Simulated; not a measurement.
# AlAs (F-43m): given cell or relaxed cell?

Aim: gaps of AlAs (F-43m) at the database cell and after a full relaxation.

Calculated with an electronic-structure code; PBE, HSE06 and G0W0, plane waves, PAW.

**The experiments to reproduce.**

- Gap 3.018 eV: lowest direct gap at Gamma; earlier measurement quoted from literature, technique not stated; 300 K; bulk crystal (pure AlAs, literature value used as model input) (quoted in “Simultaneous Measurement of Mid-Infrared Refractive Indices in Thin-Film Heterostructures: Methodology and Results for GaAs/AlGaAs”, 2023, arxiv:2301.08293).

## Step 1: The structure

Symmetry: F-43m, No. 216, cubic system. The conventional cell has a = 5.661 Å, b = 5.661 Å, c = 5.661 Å, α = 90.00°, β = 90.00°, γ = 90.00°. Nearest to Al lie 4 As at 2.45 Å. Nearest to As lie 4 Al at 2.45 Å. Farther neighbours are not listed.

The cell and positions come from the Crystallography Open Database and are kept as given unless a step says otherwise.

## Step 2: PBE bands at the given cell

Levels along a band path, at the cheap level, show where the edges lie and whether the meshes to come will hold them.

This step: DFT, PBE, plane waves, PAW; PAW set soft_1.

input.yaml

```yaml
crystal:
  lattice:
    - [0.0, 2.8304, 2.8304]
    - [2.8304, 0.0, 2.8304]
    - [2.8304, 2.8304, 0.0]
  atoms:
    - { symbol: Al, position: [0.0, 0.0, 0.0] }
    - { symbol: As, position: [0.25, 0.25, 0.25] }
kpoints:
  mp_grid: { grid: [8, 8, 8] }
  band_path:
    path:
      - [[0.0, 0.0, 0.0], [-0.5, -0.5, 0.0], [-0.375, -0.375, 0.25]]
      - [[-0.375, 0.0, 0.375], [0.0, 0.0, 0.0], [0.0, 0.0, 0.5], [-0.5, -0.25, 0.25], [-0.5, -0.5, 0.0]]
    npoints: 10
hamiltonian:
  xc: pbe
  pseudopotentials: { kind: paw, paw: { folder: soft_1 } }
scf:
  occupations: { method: fermi_dirac, width: 0.02 }
  n_extra_bands: 4
output:
  eigenvalues: true
  write_density: true
  write_potential: true
  elf: true
  volumetric_format: npy
```

Run with:

```sh
dft run input.yaml --threads 3 --pin off --max-ram 92160MiB --backend cuda --events-out ev --progress --plain --runs-dir out --devices 1 --max-vram 13GiB
```

Numbers of over 12 decimals in the logs are rounded to 6 here.

What it wrote:

```text
scf.n_extra_bands = 4 over 9 filled bands (N_el = 18.0): the run solves 13 bands
GPUs: using 1 of 1 available (devices: 1).
Engine: dft, x86_64-unknown-linux-gnu
Pseudopotentials: kind: paw
Pseudopotential: Al, paw, valence charge 3, recommended cutoff 420 eV (normal), soft_1/Al.paw
Pseudopotential: As, paw, valence charge 15, recommended cutoff 420 eV (normal), soft_1/As.paw
Functional definition: PBE
  parameter kappa = 0.804
  parameter beta = 0.066725
  exchange = pbe_x(kappa = kappa, mu = beta*pi^2/3)
  correlation = pbe_c(beta = beta)
device memory: the entry about to start is reckoned to put 0.7 GiB on a device that reports 50.5 GiB free (of which the cap on the GPU budget leaves the run 13.0 GiB)
GPU FFT provider: cuFFT
GPU libraries: cuBLAS 13.8.2, cuFFT 12.4.0, cuSOLVER 12.3.4
Crystal: 2 atoms, lattice volume = 45.350 Å³
Basis set: ecut = 420 eV, 893 PW (Γ)
Bands: 13, of which v1, the nominal top of the filled ones, is band 9 counted from 1 (8 counted from 0)
Symmetry: 24 space group operations
Space group: F-43m (ITA 216), of the structure as read, at distance tolerance 3.6e-5 Å
k-points: 29 of 512 (time reversal used)
Non-local potential: Al, projectors of the file, l = 0: 2, l = 1: 2, l = 2: 1
Non-local potential: As, projectors of the file, l = 0: 2, l = 1: 2, l = 2: 3, l = 3: 1
PAW form: soft (Blöchl's): semilocal exchange-correlation on the pseudo side does not see the compensation charge
PAW one-centre angular grid: Al, 110 points (default); XC on 64 Gauss nodes
PAW one-centre angular grid: As, 590 points (default); XC on 64 Gauss nodes
Initial density: superposition of atomic densities (chi_scale 0.1, normalization cell, long waves kept (reshape's long-wave potential 0.00 eV rms))
Initial wavefunctions: pseudopotential atomic-orbital guess
GPU buffer pool allocated for 19683 grid points (all kernels)
GPU transforms: local potential and band sums: pruned to the plane-wave sphere, on 25×27×27
Functional: x = pbe(κ = 0.804, μ = 0.219515), c = pbe(β = 0.066725)
SCF iter   1: F=—  HF=-5394.738548 eV  |F-HF|=—  |Δ(HF+E_count)|=         —  Δρ=3.65e-2  dr2=6.78e-1  ethr=3.10e-3  ⟨swp⟩=5.6  Hψ=2260  notcnv=0
preconditioner: auto → none  [insulator: Δε(μ)=1.808 eV  Ē_g=10.102 eV  σ=0.020 eV  W_gap=1.00  n_scr=14 (ndim 8)  ℏωp=15.6 eV  f_vac=0.000  D(μ)=0.00/eV (n_scr^D=0)  ε∞_Penn≈3.4]
SCF iter   2: F=—  HF=-5394.621595 eV  |F-HF|=—  |Δ(HF+E_count)|=   1.17e-1  Δρ=1.68e-2  dr2=9.49e-2  ethr=3.10e-3  ⟨swp⟩=2.1  Hψ=737  notcnv=0
SCF iter   3: F=—  HF=-5394.612653 eV  |F-HF|=—  |Δ(HF+E_count)|=   8.94e-3  Δρ=4.21e-3  dr2=9.23e-3  ethr=5.27e-4  ⟨swp⟩=3.0  Hψ=754  notcnv=0
SCF iter   4: F=—  HF=-5394.609956 eV  |F-HF|=—  |Δ(HF+E_count)|=   2.70e-3  Δρ=8.26e-4  dr2=1.62e-4  ethr=5.13e-5  ⟨swp⟩=2.1  Hψ=756  notcnv=0
SCF iter   5: F=—  HF=-5394.609990 eV  |F-HF|=—  |Δ(HF+E_count)|=   3.36e-5  Δρ=1.99e-4  dr2=7.13e-6  ethr=9.00e-7  ⟨swp⟩=2.7  Hψ=493  notcnv=0
SCF iter   6: F=—  HF=-5394.610024 eV  |F-HF|=—  |Δ(HF+E_count)|=   3.38e-5  Δρ=2.34e-5  dr2=1.28e-7  ethr=3.96e-8  ⟨swp⟩=2.2  Hψ=491  notcnv=0
SCF iter   7: F=-5394.610024 eV  HF=-5394.610024 eV  |F-HF|=8.55e-11  |Δ(HF+E_count)|=   1.91e-7  Δρ=1.76e-6  dr2=1.61e-9  ethr=5.56e-10  ⟨swp⟩=3.7  Hψ=1393  notcnv=0
SCF 1 converged in 7 iterations: F = -5394.610024 eV  dr2 = 1.61e-9
[...]
device memory: the entry about to start is reckoned to put 0.8 GiB on a device that reports 42.3 GiB free (of which the cap on the GPU budget leaves the run 13.0 GiB)
NSCF: frozen V_eff on 62 k-points, pencils in batches of 32, up to order 60
SCF converged after 7 iterations
Free energy (F): -5394.610024 eV
Harris-Foulkes:  -5394.610024 eV  (|F-HF|=8.55e-11)
Internal energy: -5394.610024 eV  (E = F + TS)
E sigma→0 (E₀):  -5394.610024 eV
Fermi energy:    6.832437 eV
--- Per-component energies (eV) ---
  E_band       = -271.021119
  E_kinetic    = 120.975765
  E_local      = -2379.862604  (includes V_loc(G=0)·N_el)
  E_nonlocal   = -383.149575
  E_hartree    = 1295.111535
  E_xc         = -108.371057
  E_vxc        = -103.281773  (∫ρ·V_xc dr)
  E_paw        = -2482.978025  (= ΣΔE_a)
  E_vpaw       = -115.924204  (= ΣTr[D̂ρ^β])
  E_aug_tail   = -0.000005  (compensation charges beyond the density's cutoff)
  E_ewald      = -1456.336059
  E_smearing   = -0.000000  (= −TS)
  E_closure    = 0.000000  (closes the sum)
  Σ components = -5394.610024   (vs F -5394.610024, Δ=0.00e0)
--- Band table (eV; the first three rows and the last of 29) ---
  k-point 0: bands = [... 5 lower, -5.7517, 6.1098, 6.1098, 6.1098, 8.1662, 10.4135, 10.4135, 10.4135]
  k-point 1: bands = [... 5 lower, -5.5992, 4.6870, 5.9498, 5.9498, 8.9120, 10.6947, 10.6947, 10.8166]
  k-point 2: bands = [... 5 lower, -5.1762, 2.7319, 5.6336, 5.6336, 8.7349, 11.0344, 11.0344, 12.5668]
  k-point 28: bands = [... 5 lower, -3.7583, 1.0346, 2.9419, 3.2974, 10.4384, 11.7611, 11.8253, 12.1765]
```

Wall time 4.9 s (1 × NVIDIA H100 80GB HBM3 (shared by 6 runs) with 3 threads of AMD EPYC 7R13 (Zen 3), shared host); peak memory 0.89 GiB.

Reading the cycles: dr2 is the Hartree energy of the density residual (eV), the measure of convergence; HF is the Harris–Foulkes estimate of the energy, which meets the free energy F at convergence.

This step gave:

| Item | Value |
| --- | --- |
| filled bands | 9 |
| gap | 1.445 eV |
| valence top at | Γ |
| conduction bottom at | X |
| least direct gap | 2.056 eV |

The gap is indirect, with the least direct gap 0.61 eV higher.

## Step 3: The relaxed cell

Cell and ions were relaxed with PBE; that run is not shown. It left this cell:

It takes space group F-43m (No. 216, cubic). Conventional cell: a = 5.728 Å, b = 5.728 Å, c = 5.728 Å, α = 90.00°, β = 90.00°, γ = 90.00°. Al has 4 As at 2.48 Å nearest. As has 4 Al at 2.48 Å nearest. Farther neighbours are not listed.

## Step 4: PBE at the relaxed cell

The cell differs from the one that the last finished run ended in (a 4.003 → 4.050 Å, b 4.003 → 4.050 Å, c 4.003 → 4.050 Å).

input.yaml, the sections that differ from step 2:

```yaml
crystal:
  lattice:
    - [0.0, 2.8638247801, 2.8638247801]
    - [2.8638247801, 0.0, 2.8638247801]
    - [2.8638247801, 2.8638247801, 0.0]
  atoms:
    - { symbol: Al, position: [0.0, 0.0, 0.0] }
    - { symbol: As, position: [0.25, 0.25, 0.25] }
output:
  eigenvalues: true
# kpoints, hamiltonian, scf: as in step 2
```

What it wrote:

```text
[...]
GPUs: using 1 of 1 available (devices: 1).
[...]
GPU FFT provider: cuFFT
GPU libraries: cuBLAS 13.8.2, cuFFT 12.4.0, cuSOLVER 12.3.4
Crystal: 2 atoms, lattice volume = 46.975 Å³
Basis set: ecut = 420 eV, 941 PW (Γ)
Bands: 13, of which v1, the nominal top of the filled ones, is band 9 counted from 1 (8 counted from 0)
[... 1 set-up line as in the run before ...]
[...]
E sigma→0 (E₀):  -5394.622790 eV
Fermi energy:    6.491497 eV
[...]
--- Band table (eV; the first three rows and the last of 29) ---
  k-point 0: bands = [... 5 lower, -5.9290, 5.7396, 5.7396, 5.7396, 7.5199, 9.9819, 9.9819, 9.9819]
  k-point 1: bands = [... 5 lower, -5.7835, 4.3178, 5.5851, 5.5851, 8.3231, 10.2540, 10.2540, 10.3338]
  k-point 2: bands = [... 5 lower, -5.3812, 2.4221, 5.2786, 5.2786, 8.2142, 10.5971, 10.5971, 11.9891]
  k-point 28: bands = [... 5 lower, -4.0519, 0.7566, 2.7033, 3.0422, 10.0556, 11.2063, 11.3245, 11.7657]
[key lines of the parts left out:]
SCF converged after 7 iterations
Free energy (F): -5394.622790 eV
```

The job ended after 7.5 s (1 × NVIDIA H100 80GB HBM3 (shared by 6 runs) with 3 threads; peak memory 0.88 GiB).

Numbers from this step:

```yaml
gap: 1.504 eV
valence_top_at: Γ
conduction_bottom_at: X
least_direct_gap: 1.780 eV
```

The gap is indirect, with the least direct gap 0.28 eV higher.

## Step 5: HSE06 at the relaxed cell

HSE06 mixes in a quarter of exact exchange at short range. Exchange couples all pairs of k points, which makes a full band path dear, so levels are read on the mesh and at chosen points.

This step: DFT, HSE06, plane waves, PAW; PAW set soft_1.

input.yaml, the sections that differ from step 4:

```yaml
kpoints:
  mp_grid: { grid: [4, 4, 4] }
  band_path:
    path:
      - [0.0, 0.0, 0.0]
      - [-0.5, -0.5, 0.0]
      - [-0.375, -0.375, 0.25]
      - [-0.375, 0.0, 0.375]
      - [0.0, 0.0, 0.5]
      - [-0.5, -0.25, 0.25]
    npoints: 1
hamiltonian:
  xc: hse06
  pseudopotentials: { kind: paw, paw: { folder: soft_1 } }
scf:
  occupations: { method: fixed }
  n_extra_bands: 4
# crystal, output: as in step 4
```

What it wrote:

```text
[...]
GPUs: using 1 of 1 available (devices: 1).
[...]
davidson cushion auto → on  (no smearing: the cushion is to keep the highest requested band from converging to the state above it; pin scf.eigensolver.cushion to override)
[...]
GPU FFT provider: cuFFT
GPU libraries: cuBLAS 13.8.2, cuFFT 12.4.0, cuSOLVER 12.3.4
Crystal: 2 atoms, lattice volume = 46.975 Å³
Basis set: ecut = 420 eV, 941 PW (Γ)
[...]
Internal energy: -5396.238260 eV  (E = F + TS)
E sigma→0 (E₀):  -5396.238260 eV
Fermi energy:    5.314890 eV
[...]
--- Band table (eV; the first three rows and the last of 8) ---
  k-point 0: bands = [... 5 lower, -7.5053, 5.3149, 5.3149, 5.3149, 8.0012, 10.4079, 10.4079, 10.4079]
  k-point 1: bands = [... 5 lower, -6.8881, 1.7544, 4.8175, 4.8175, 8.6190, 11.0601, 11.0601, 12.5695]
  k-point 2: bands = [... 5 lower, -5.9890, -0.6190, 4.4443, 4.4443, 8.1234, 10.8262, 10.8262, 13.9378]
  k-point 7: bands = [... 5 lower, -5.3657, -0.1484, 2.0157, 2.4066, 10.3913, 11.7770, 11.8932, 12.1950]
[key lines of the parts left out:]
Free energy (F): -5396.238260 eV
```

Wall time 12 s (1 × NVIDIA H100 80GB HBM3 (shared by 6 runs) with 3 threads); peak memory 0.99 GiB.

Numbers from this step:

- gap: 2.146 eV
- valence top at: Γ
- conduction bottom at: X
- least direct gap: 2.686 eV

The gap stands +0.64 eV against PBE.

## Step 6: G0W0 at the relaxed cell

G0W0 replaces the xc potential by the self-energy, built once from these orbitals. Only a window of levels is corrected, while the sums run over the empty bands that the input names. This step takes PAW set soft_1 files.

This step: G0W0 on PBE, plane waves, PAW; PAW set soft_1.

input.yaml

```yaml
crystal:
  lattice:
    - [0.0, 2.8638247801, 2.8638247801]
    - [2.8638247801, 0.0, 2.8638247801]
    - [2.8638247801, 2.8638247801, 0.0]
  atoms:
    - { symbol: Al, position: [0.0, 0.0, 0.0] }
    - { symbol: As, position: [0.25, 0.25, 0.25] }
kpoints:
  mp_grid: { grid: [6, 6, 6] }
hamiltonian:
  xc: pbe
  pseudopotentials: { kind: paw, paw: { folder: soft_1 } }
scf:
  occupations: { method: fixed }
gw:
  n_empty_bands: 140
  ecut_chi: 120
  qp_bands: [v2, c2]
  qp_kpoints: band_edges
  screening: { model: contour_deformation }
```

What it wrote:

```text
GPUs: using 1 of 1 available (devices: 1).
[...]
GPU FFT provider: cuFFT
GPU libraries: cuBLAS 13.8.2, cuFFT 12.4.0, cuSOLVER 12.3.4
Crystal: 2 atoms, lattice volume = 46.975 Å³
Basis set: ecut = 420 eV, 941 PW (Γ)
Bands: 13, of which v1, the nominal top of the filled ones, is band 9 counted from 1 (8 counted from 0)
[... 1 set-up line as in the run before ...]
[...]
k-points: 16 of 216 (time reversal used)
[...]
1    11     10.4061    -6.5404    -4.4487   -11.1884  0.7537    10.6062    10.6054  root
[...]
12     8      3.6557   -15.2045     1.9912   -12.4993  0.7420     2.9310     2.9417  root
    12     9      3.6557   -15.2045     1.9912   -12.4993  0.7420     2.9310     2.9417  root
    12    10      7.2452    -5.4178    -3.6054    -9.0127  0.7862     7.2348     7.2348  root
    12    11      8.0416    -6.4690    -3.6767   -10.2297  0.7824     8.1256     8.1255  root
[key lines of the parts left out:]
SCF converged after 7 iterations
Free energy (F): -5394.612527 eV
Fermi energy:    5.744779 eV
```

Run time: 19 s. Hardware: 1 × NVIDIA H100 80GB HBM3 (shared by 6 runs) with 3 threads; peak memory 1.1 GiB; 22 s of CPU time.

Numbers from this step:

| Item | Value |
| --- | --- |
| bands summed | 149 |
| RPA ε∞ on this mesh (eigenvalues) | 10.57, 10.57, 10.57 |
| plane waves in the screening matrix | 137 |
| G0W0 gap on the mesh | 2.116 eV |
| k of the valence top | 0, 0, 0 |
| k of the conduction bottom | 0, -0.5, -0.5 |
| starting gap on the mesh | 1.500 eV |
| least direct G0W0 gap on the computed points | 2.745 eV |

The gap on the mesh goes from 1.50 eV to 2.12 eV, a correction of +0.62 eV. Between the two edge states, bare exchange in place of the xc potential would open the gap by 5.39 eV, and correlation takes back 4.78 eV.

## Step 7: G0W0 at the given cell

input.yaml, the sections that differ from step 6:

```yaml
crystal:
  lattice:
    - [0.0, 2.8304, 2.8304]
    - [2.8304, 0.0, 2.8304]
    - [2.8304, 2.8304, 0.0]
  atoms:
    - { symbol: Al, position: [0.0, 0.0, 0.0] }
    - { symbol: As, position: [0.25, 0.25, 0.25] }
gw:
  n_empty_bands: 135
  ecut_chi: 120
  qp_bands: [v2, c2]
  qp_kpoints: band_edges
  screening: { model: contour_deformation }
# kpoints, hamiltonian, scf: as in step 6
```

What it wrote:

```text
GPUs: using 1 of 1 available (devices: 1).
[...]
GPU FFT provider: cuFFT
GPU libraries: cuBLAS 13.8.2, cuFFT 12.4.0, cuSOLVER 12.3.4
Crystal: 2 atoms, lattice volume = 45.350 Å³
Basis set: ecut = 420 eV, 893 PW (Γ)
Bands: 13, of which v1, the nominal top of the filled ones, is band 9 counted from 1 (8 counted from 0)
[... 1 set-up line as in the run before ...]
[...]
k-points: 16 of 216 (time reversal used)
[...]
1    11     10.8499    -6.6583    -4.4595   -11.3340  0.7579    11.0669    11.0661  root
[...]
12     8      3.9487   -15.3626     2.0159   -12.6169  0.7458     3.2088     3.2190  root
    12     9      3.9487   -15.3626     2.0159   -12.6169  0.7458     3.2088     3.2190  root
    12    10      7.5569    -5.5225    -3.6077    -9.1299  0.7895     7.5566     7.5566  root
    12    11      8.4168    -6.5275    -3.6920   -10.3137  0.7861     8.5111     8.5109  root
[key lines of the parts left out:]
SCF converged after 7 iterations
Free energy (F): -5394.599630 eV
Fermi energy:    6.114961 eV
```

Wall time 17 s (1 × NVIDIA H100 80GB HBM3 (shared by 6 runs) with 3 threads); peak memory 1.1 GiB.

Numbers from this step:

```yaml
bands_summed: 144
rpa_eps_infinity_on_this_mesh_eigenvalues: 10.13, 10.13, 10.13
plane_waves_in_the_screening_matrix: 137
g0w0_gap_on_the_mesh: 2.078 eV
k_of_the_valence_top: 0, 0, 0
k_of_the_conduction_bottom: 0, -0.5, -0.5
starting_gap_on_the_mesh: 1.442 eV
least_direct_g0w0_gap_on_the_computed_points: 3.056 eV
```

The gap on the mesh goes from 1.44 eV to 2.08 eV, a correction of +0.64 eV. Between the two edge states, bare exchange in place of the xc potential would open the gap by 5.43 eV, and correlation takes back 4.79 eV.

## Step 8: Together

G0W0 rows are gaps on the mesh, lowered by the amount that the mesh misses the start's edges, a rough step that assumes the same correction there.

```
   level  given cell (eV)  relaxed cell (eV)  change (eV)
     PBE             1.45               1.50        +0.06
   HSE06                -               2.15            -
G0W0@PBE             2.08               2.12        +0.04
```

## Step 9: What came out

```json
{
 "volume change": "+3.6 %",
 "PBE, given cell": "1.45 eV",
 "PBE, relaxed cell": "1.50 eV",
 "HSE06, relaxed cell": "2.15 eV",
 "G0W0@PBE, relaxed cell": "2.12 eV",
 "G0W0@PBE, given cell": "2.08 eV",
 "known limits": "not at the basis limit; no spin-orbit coupling"
}
```

Relaxation changes the volume by +3.6 % and the gap by +0.06 eV (PBE) and +0.04 eV (G0W0@PBE). Bands and cutoff are finite, so the gap is not at the basis limit. The miss can reach some tenths of an eV and take either sign; the mesh is an error of its own. The many-body steps are scalar-relativistic: spin-orbit coupling is not in them.

[Paths, hosts, dates, memory and timing lines, banners, echoed tables and standing remarks are left out of the program output.]

[Logs are printed without paths, hosts, clocks, repeated set-up lines and the standing remarks that a program may print on its own settings, such as how far it seeks lower states.]

[Runs of the session that timed out or met a known fault of the program may be left out.]

[Cells called generated may have been cut or substituted from an entry of the Crystallography Open Database or the Materials Project.]

[Hosts, paths, dates, database ids (printed as entryN), source tags and the programs' standing remarks are cut or masked in the printed files.]
